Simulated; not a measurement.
Entries from a set of simulations; values are calculated unless marked as measured.

Quasiparticle gap of RbCaH3 (Pm-3m). Symmetry: Pm-3m, No. 221, cubic system. Conventional cell: a = 4.547 Å, b = 4.547 Å, c = 4.547 Å, α = 90.00°, β = 90.00°, γ = 90.00°. Nearest to Rb lie 12 H at 3.22 Å. Nearest to Ca lie 6 H at 2.27 Å. H has 2 Ca at 2.27 Å and 8 H at 3.22 Å and 4 Rb at 3.22 Å nearest. Farther neighbours are not listed. The calculation used G0W0 on HSE06, plane waves, PAW (and 1 further level or step), with cutoff 420 eV, 4×4×4 k-mesh, default PAW, empty bands 603, screening cutoff 200 eV, screening contour deformation, QP bands (v2, c2) in one of its runs. The HSE06 gap over mesh and listed points is 4.466 eV, direct, at k = (0.500, 0.500, 0.000) and the G0W0@HSE06 gap over all 10 irreducible mesh points is 6.370 eV, from k = (0.000, 0.000, -0.500) to k = (0.000, -0.500, -0.500). The GW settings are 4×4×4 mesh, 603 empty bands, screening to 200 eV and the known limits are finite bands, screening cutoff and k mesh; no spin-orbit coupling in G0W0. It took 2 runs, 47 s in all on 1 × NVIDIA H100 80GB HBM3 (shared by 3 runs) with 3 threads of AMD EPYC 7R13 (Zen 3), shared host (the runs of this entry). Over all 10 irreducible mesh points the G0W0 gap is 6.370 eV, from k = (0.000, 0.000, -0.500) to k = (0.000, -0.500, -0.500). The HSE06 gap of this run on the mesh is 4.466 eV. Other states bound it: the two that bound the G0W0 gap lie 4.518 eV apart in HSE06, so state for state the correction is 6.370 − 4.518 = +1.852 eV, while gap against gap it is 6.370 − 4.466 = +1.904 eV. The valence state moves by −0.073 − 1.144 = −1.217 eV and the conduction state by 6.297 − 5.662 = +0.635 eV, on the run's own scale; how far single levels stand from their limit in bands is not shown. In doubt: masses and optical values from hybrid runs of this build are listed as unsure (in some of the runs), which bears on the screening that GW takes from such a start. The cell and positions come from the Crystallography Open Database and are kept as given unless a step says otherwise. Limits: no spin-orbit coupling.

[Runs of the session that timed out or met a known fault of the program may be left out.]

[Cells called generated may have been cut or substituted from an entry of the Crystallography Open Database or the Materials Project.]

[Hosts, paths, dates, database ids (printed as entryN), source tags and the programs' standing remarks are cut or masked in the printed files.]
